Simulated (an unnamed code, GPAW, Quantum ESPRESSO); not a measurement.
# The valence band of MgTe as photoemission sees it, part 7 of 8

What would valence photoemission of MgTe look like, and what sets its shape?

unnamed code, Quantum ESPRESSO 7.5 and GPAW 26.7.0; DFT, PBE, plane-wave PAW, default files, scalar-relativistic (the session's first sound run).

So far. Step 6 (Quantum ESPRESSO: self-consistent run): At this level the gap is 2.56 eV on the k-mesh of the self-consistent run, which can miss the band edges. Step 9 (Quantum ESPRESSO: bands): On this path the gap is direct, 2.56 eV, with the valence top at Γ and the conduction bottom at Γ.

### Step 10. The same cell in GPAW

This step: DFT, PBE, PAW datasets of GPAW, plane waves, scalar-relativistic (GPAW 26.7.0).

GPAW, with its own PAW datasets and plane waves, is a further check on the main run's cell.

Input file run.py:

```python
import json
import numpy as np
from ase import Atoms
from ase.parallel import paropen
from gpaw import GPAW, PW, FermiDirac, Mixer, MixerDif, setup_paths

atoms = Atoms(['Te', 'Te', 'Mg', 'Mg'],
              cell=[[4.52, 0.0, 0.0], [-2.26, 3.914435, 0.0], [0.0, 0.0, 7.33]],
              scaled_positions=[[0.666667, 0.333333, 0.885], [0.333333, 0.666667, 0.385], [0.666667, 0.333333, 0.5], [0.333333, 0.666667, 0.0]],
              pbc=(True, True, True))
params = dict(mode=PW(420),
              xc='PBE',
              kpts={'size': (6, 6, 4), 'gamma': True},
              occupations=FermiDirac(0.02),
              nbands=-12,
              maxiter=200,
              txt='gs.txt')
atoms.calc = calc = GPAW(**params)
atoms.get_potential_energy()
ef = calc.get_fermi_level()
nk, ns = len(calc.get_ibz_k_points()), calc.get_number_of_spins()
out = dict(free=atoms.get_potential_energy(force_consistent=True), ef=ef, nel=calc.get_number_of_electrons(), cell=atoms.cell[:], frac=atoms.get_scaled_positions(wrap=False),
           eig=[[calc.get_eigenvalues(k, s) for k in range(nk)] for s in range(ns)], forces=atoms.get_forces(apply_constraint=False))
dense = calc.fixed_density(kpts={'size': (12, 12, 6), 'gamma': True}, txt='dos.txt')
out['eig_dense'] = [[dense.get_eigenvalues(k, s) for k in range(len(dense.get_ibz_k_points()))] for s in range(ns)]
dos = dense.dos(shift_fermi_level=False)
e = ef + np.arange(-28, 12, 0.05)
out['e'], out['dos'] = e - ef, dos.raw_dos(e, width=0.1)
kpts = [[0.0, 0.0, 0.0], [0.05, 0.0, 0.0], [0.1, 0.0, 0.0], [0.15, 0.0, 0.0], ..., [0.333333, 0.333333, 0.0]]  # list cut here
bands = calc.fixed_density(kpts=kpts, symmetry='off', txt='bands.txt', convergence={'bands': -3})
out['band_e'] = [[bands.get_eigenvalues(k, s) for k in range(len(kpts))] for s in range(ns)]
with paropen('out.json', 'w') as f:
    json.dump(out, f, default=lambda a: a.tolist())
```

On the command line:

```console
$ OMP_NUM_THREADS=1 mpirun -n 2 gpaw python run.py > run.log
```

Numbers of over 12 decimals in the logs are rounded to 6 here.

The log of the run:

```text
__  _  _
 | _ |_)|_||  |
 |__||  | ||/\| - 26.7.0

units:  Angstrom and eV
cores:  2
OpenMP: True

Versions:

Paths:

Git-hashes:

OMP_NUM_THREADS: 1

Environment variables:
  GPAW_CPUPY:          False
  GPAW_DEBUG:          False
  GPAW_MPI_BACKEND:    cgpaw
  GPAW_MPI_OPTIONS:    None
  GPAW_NO_C_EXTENSION: False
  GPAW_NO_GPU_MPI:     False
  GPAW_TRACE:          False
  GPAW_USE_GPUS:       False

Input parameters:
  mode=PW(ecut=420.0),
  kpts=MonkhorstPack(size=(6, 6, 4), gamma=True),
  maxiter=200,
  nbands=-12,
  occupations=Occupations(name='fermi-dirac', width=0.02, fixmagmom=False),
  xc=XC(name='PBE')

Diagonalizing LCAO Hamiltonian
Converting LCAO to pw mode

            Te

        Te  Mg

        Mg

Atoms  # Å, Bohr magnetons
|   | symbol |         x |        y |        z |    initial magnetic moments |
|---|--------|-----------|----------|----------|-----------------------------|
| 0 |     Te |  2.260002 | 1.304810 | 6.487050 | ( 0.0000,  0.0000,  0.0000) |
| 1 |     Te | -0.000002 | 2.609625 | 2.822050 | ( 0.0000,  0.0000,  0.0000) |
| 2 |     Mg |  2.260002 | 1.304810 | 3.665000 | ( 0.0000,  0.0000,  0.0000) |
| 3 |     Mg | -0.000002 | 2.609625 | 0.000000 | ( 0.0000,  0.0000,  0.0000) |

Unit cell  # Å
| periodic |         x |        y |        z |  lengths |     angles |
|----------|-----------|----------|----------|----------|------------|
|      yes |  4.520000 | 0.000000 | 0.000000 | 4.520000 |  90.000000 |
|      yes | -2.260000 | 3.914435 | 0.000000 | 4.520000 |  90.000000 |
|      yes |  0.000000 | 0.000000 | 7.330000 | 7.330000 | 119.999999 |

Number of symmetries: 1
Symmetry operations  # r_c * U_cc + t_c -> r_c
|   | kind |            matrix            |
|---|------|------------------------------|
| 0 |  E   |  1, 0, 0,  0, 1, 0,  0, 0, 1 |

BZ-sampling:
  Number of BZ points: 144
  Number of IBZ points: 76

  Monkhorst-Pack size: [6, 6, 4]
  Monkhorst-Pack shift: [0.083333, 0.083333, 0.125]

K-points  # in reciprocal-cell coordinates
|     |                                coordinates |     weight |
|-----|--------------------------------------------|------------|
|   0 | (  0.00000000,   0.00000000,   0.00000000) | 0.00694444 |
|   1 | (  0.00000000,   0.00000000,   0.25000000) | 0.01388889 |
|   2 | (  0.00000000,   0.00000000,   0.50000000) | 0.00694444 |
|   3 | (  0.00000000,   0.16666667,  -0.25000000) | 0.01388889 |
|   4 | (  0.00000000,   0.16666667,   0.00000000) | 0.01388889 |
|   5 | (  0.00000000,   0.16666667,   0.25000000) | 0.01388889 |
|   6 | (  0.00000000,   0.16666667,   0.50000000) | 0.01388889 |
|   7 | (  0.00000000,   0.33333333,  -0.25000000) | 0.01388889 |
|   8 | (  0.00000000,   0.33333333,   0.00000000) | 0.01388889 |
|   9 | (  0.00000000,   0.33333333,   0.25000000) | 0.01388889 |
| ... |                                            |            |
|  75 | (  0.50000000,   0.50000000,   0.50000000) | 0.00694444 |

Plane wave coefficients: 2559
Cutoff: 420.0 eV

Spin-components: 1 (collinear spins)
Bands:           28
Projectors:      20
Spin-degeneracy: 2
Datatype:        complex128

  Storage: CPU
  Wave functions: 86_447_872 bytes (43_223_936 per core)
  Projectors: 71_010_752 bytes (35_505_376 per core)

Parallelization:
  kpt:    2
  domain: 1
  band:   1

Density:
  Valence electrons: 32.0
  Components: 1
  Grid points: [24 24 35]
  Charge: 0.0  # |e|

Potential:
  Grid points: [24 24 35]

species:
  Te:
    name:    Tellurium
    Z:       52.0
    valence: 6
    core:    46
    charge:  0.0  # [|e|]
    file:    Te.PBE.gz
    compensation charges:
      type: gauss
      rc: 0.36  # [Å]
      lmax: 2
    cutoffs:
      filter: 2.09  # [Å]
      core: 3.17  # [Å]
    projectors
    | kind |    occ | energy [eV] | rcut [Å] |
    |------|--------|-------------|----------|
    |   5s |  2.000 |     -15.089 |    1.180 |
    |   5p |  4.000 |      -5.955 |    1.196 |
    |    s |        |      12.123 |    1.180 |
    |    p |        |      21.256 |    1.196 |
    |    d |        |       0.000 |    1.238 |

    Using partial waves for Te as LCAO basis

  Mg:
    name:    Magnesium
    Z:       12.0
    valence: 10
    core:    2
    charge:  0.0  # [|e|]
    file:    Mg.PBE.gz
    compensation charges:
      type: gauss
      rc: 0.33  # [Å]
      lmax: 2
    cutoffs:
      filter: 1.86  # [Å]
      core: 0.54  # [Å]
    projectors
    | kind |    occ | energy [eV] | rcut [Å] |
    |------|--------|-------------|----------|
    |   2s |  2.000 |     -79.840 |    1.090 |
    |   3s |  2.000 |      -4.705 |    1.090 |
    |   2p |  6.000 |     -46.613 |    1.085 |
    |   3p |  0.000 |      -1.330 |    1.085 |
    |    d |        |       0.000 |    1.037 |

    Using partial waves for Mg as LCAO basis

Reference energy: -380480.656645  # eV

eigensolver:
  PPCG
  Converge bands: occupied
  niter=2

density mixing:
  MSR1-Mixer
  Pratt-step length: 0.05
  Maximum mixing coefficient: 0.75
  Old densities: 10
  SVD Regularization: 0.005
  Good broyden scale: 1.0
  Trust region scale: 1.0
  Backstep threshold: 4.0
  History deletion threshold: 6.0
  Fourier metric: weight=20.0, sigma=0.015

occupation numbers:
  Fermi-Dirac:
    width: 0.0200  # eV

poisson solver:
  ecut: 3360.0  # eV

xc functional:
  name: PBE with 2 nearest neighbor stencil

convergence criteria:
- Maximum [total energy] change in last 3 cyles: 0.0005 eV / valence electron
- Maximum integral of absolute [dens]ity change: 0.0001 electrons / valence electron
- Maximum integral of absolute [eigenst]ate change: 4e-08 eV^2 / valence electron
maximum number of iterations: 200

SCF iterations
|iter     |      energy | eigst |  dens |
|---------|-------------|-------|-------|
|iter:   1|  -13.249749 | -0.15 |       |
|iter:   2|  -13.204084 | -1.94 | -1.18 |
|iter:   3|  -13.002126 | -1.69 | -1.22 |
|iter:   4|  -13.013860 | -2.94 | -1.80 |
|iter:   5|  -13.016033c| -3.67 | -2.29 |
|iter:   6|  -13.016094c| -5.08 | -3.17 |
|iter:   7|  -13.016099c| -6.08 | -3.75 |
|iter:   8|  -13.016099c| -7.18 | -4.37c|
|iter:   9|  -13.016099c| -7.63c| -4.77c|

Converged in 9 steps
Energy contributions relative to reference atoms: (reference = -380480.656645)

Energy contributions:
  Kinetic:          28.839073
  Coulomb:         -26.115710
  Zero:              0.334113
  External:          0.000000
  Xc:              -16.073575
  Entropy:          -0.000000
  Spinorbit:         0.000000
  ----------------------------
  Free energy:     -13.016099
  Extrapolated:    -13.016099

dipole moment: (-0.000063, -0.000112, -4.115668)  # |e|*Ang

Fermi level: 3.485
Eigenvalues  # (at kpt = [0.000, 0.000, 0.000])
| band index |      eig [eV] | occ [0-2] |
|------------|---------------|-----------|
|          0 |       -72.748 |     2.000 |
|        ... |               |           |
|          8 |        -7.937 |     2.000 |
|          9 |        -7.279 |     2.000 |
|         10 |        -0.913 |     2.000 |
|         11 |         1.840 |     2.000 |
|         12 |         1.840 |     2.000 |
|         13 |         2.342 |     2.000 |
|         14 |         2.342 |     2.000 |
|         15 |         2.494 |     2.000 |
|         16 |         5.067 |     0.000 |
|         17 |         5.412 |     0.000 |
|         18 |         7.711 |     0.000 |
|         19 |         7.711 |     0.000 |
|         20 |         8.130 |     0.000 |
|         21 |         8.684 |     0.000 |
|         22 |         8.684 |     0.000 |
|         23 |         9.732 |     0.000 |
|        ... |               |           |
|         27 |        11.619 |     0.000 |

Gap: 2.573 eV
Transition (v -> c):
  (s=0, k=0, n=15, [0.00, 0.00, 0.00]) -> (s=0, k=0, n=16, [0.00, 0.00, 0.00])
No difference between direct/indirect transitions

Forces  # eV/Ang
|        x |        y |        z |
|----------|----------|----------|
| -0.00002 | -0.00000 | -0.23395 |  # Te   0
|  0.00003 | -0.00000 | -0.23414 |  # Te   1
| -0.00002 |  0.00000 |  0.23424 |  # Mg   2
|  0.00002 | -0.00000 |  0.23407 |  # Mg   3

  Init:     1.052  #
  Forces:   0.211  #

Max RSS: 766.910  # MiB
```

Numbers from this step:

* free energy: -13.02 eV
* Fermi energy: 3.485 eV
* gap on the path: 2.573 eV
* least direct gap on the path: 2.573 eV
* gap from the DOS mesh: 2.573 eV

Electronic bands along the path, in eV, zero at the valence-band maximum; v1 is the highest filled band, c1 the lowest empty one:

| point | v4 | v3 | v2 | v1 | c1 | c2 | c3 | c4 |
| --- | --- | --- | --- | --- | --- | --- | --- | --- |
| Γ | -0.65 | -0.15 | -0.15 | 0.00 | 2.57 | 2.92 | 5.22 | 5.22 |
| halfway | -1.75 | -1.09 | -0.38 | -0.33 | 3.56 | 3.88 | 4.99 | 5.58 |
| M | -2.09 | -1.42 | -1.08 | -0.61 | 3.03 | 3.84 | 4.29 | 5.51 |
| halfway | -2.08 | -1.81 | -1.18 | -1.11 | 3.79 | 4.08 | 4.86 | 5.70 |
| K | -2.60 | -1.58 | -1.51 | -1.51 | 3.47 | 5.83 | 5.83 | 6.08 |
| halfway | -2.12 | -1.29 | -0.68 | -0.44 | 4.36 | 4.40 | 4.69 | 4.87 |
| Γ | -0.65 | -0.15 | -0.15 | 0.00 | 2.57 | 2.92 | 5.22 | 5.22 |
| halfway | -0.59 | -0.59 | -0.23 | -0.23 | 3.08 | 3.27 | 5.25 | 5.25 |
| A | -0.42 | -0.42 | -0.42 | -0.42 | 3.46 | 3.46 | 5.46 | 5.46 |
| halfway | -1.11 | -1.11 | -0.77 | -0.77 | 3.80 | 3.80 | 4.99 | 4.99 |
| L | -1.06 | -1.06 | -0.97 | -0.97 | 3.19 | 3.19 | 4.16 | 4.16 |
| halfway | -1.70 | -1.70 | -0.77 | -0.77 | 3.64 | 3.64 | 4.74 | 4.74 |
| H | -2.17 | -2.16 | -0.69 | -0.69 | 3.87 | 3.87 | 5.13 | 5.13 |
| halfway | -1.20 | -1.20 | -0.93 | -0.93 | 4.18 | 4.18 | 5.04 | 5.04 |
| A | -0.42 | -0.42 | -0.42 | -0.42 | 3.46 | 3.46 | 5.46 | 5.46 |
| jump to L | -1.06 | -1.06 | -0.97 | -0.97 | 3.19 | 3.19 | 4.16 | 4.16 |
| halfway | -1.67 | -1.32 | -0.84 | -0.76 | 3.11 | 3.19 | 4.72 | 5.00 |
| M | -2.09 | -1.42 | -1.08 | -0.61 | 3.03 | 3.84 | 4.29 | 5.51 |
| jump to H | -2.17 | -2.16 | -0.69 | -0.69 | 3.87 | 3.87 | 5.13 | 5.13 |
| halfway | -2.48 | -1.77 | -1.09 | -1.09 | 3.96 | 4.61 | 4.61 | 6.00 |
| K | -2.60 | -1.58 | -1.51 | -1.51 | 3.47 | 5.83 | 5.83 | 6.08 |

The DOS has structure finer than the step of the table below, so its rows give means over 0.5 eV, whole bins alone (the curve runs from -11.6 to 7.19 eV). Peaks (eV: height): -9.71: 8.78, -3.11: 5.36, -0.71: 6.82, 3.79: 4.64, 4.79: 4.32, 5.49: 5.04, 6.99: 4.41.

DOS against E, zero at the valence-band maximum; means over each step:

E (eV), DOS (states/eV/cell) and a bar:
```
    -11.0       0.00 
    -10.5       0.35 ##
    -10.0       3.67 ####################
     -9.5       3.98 ######################
     -9.0       0.00 
     -8.5       0.00 
     -8.0       0.00 
     -7.5       0.00 
     -7.0       0.00 
     -6.5       0.00 
     -6.0       0.00 
     -5.5       0.00 
     -5.0       0.00 
     -4.5       0.00 
     -4.0       0.00 
     -3.5       1.07 ######
     -3.0       4.46 ########################
     -2.5       1.76 #########
     -2.0       2.71 ###############
     -1.5       3.92 #####################
     -1.0       5.56 ##############################
     -0.5       4.12 ######################
      0.0       0.40 ##
      0.5       0.00 
      1.0       0.00 
      1.5       0.00 
      2.0       0.00 
      2.5       0.01 
      3.0       0.61 ###
      3.5       2.94 ################
      4.0       3.43 ###################
      4.5       3.11 #################
      5.0       3.40 ##################
      5.5       4.02 ######################
      6.0       3.73 ####################
      6.5       2.91 ################
```

### Step 11. Cross-check between programs

Each program ran the same cell and functional with its own potentials and basis. Levels are from each run's zero of energy.

| quantity | unnamed code | QE | GPAW |
| --- | --- | --- | --- |
| gap on the path (eV) | 2.56 | 2.56 | 2.57 |

(Part 7 of 8 ends here.)

[Logs are printed without paths, hosts, clocks, repeated set-up lines and the standing remarks that a program may print on its own settings, such as how far it seeks lower states.]

[Hosts, paths, dates, database ids (printed as entryN), source tags and the programs' standing remarks are cut or masked in the printed files.]

[Maps of the electrostatic potential energy from the unnamed code leave out the sawtooth potential of an applied field or a dipole correction, so their vacuum need not be flat; work functions include it.]

[Peak lists hold at most the 14 tallest peaks of each spectrum; further lines can be left out.]
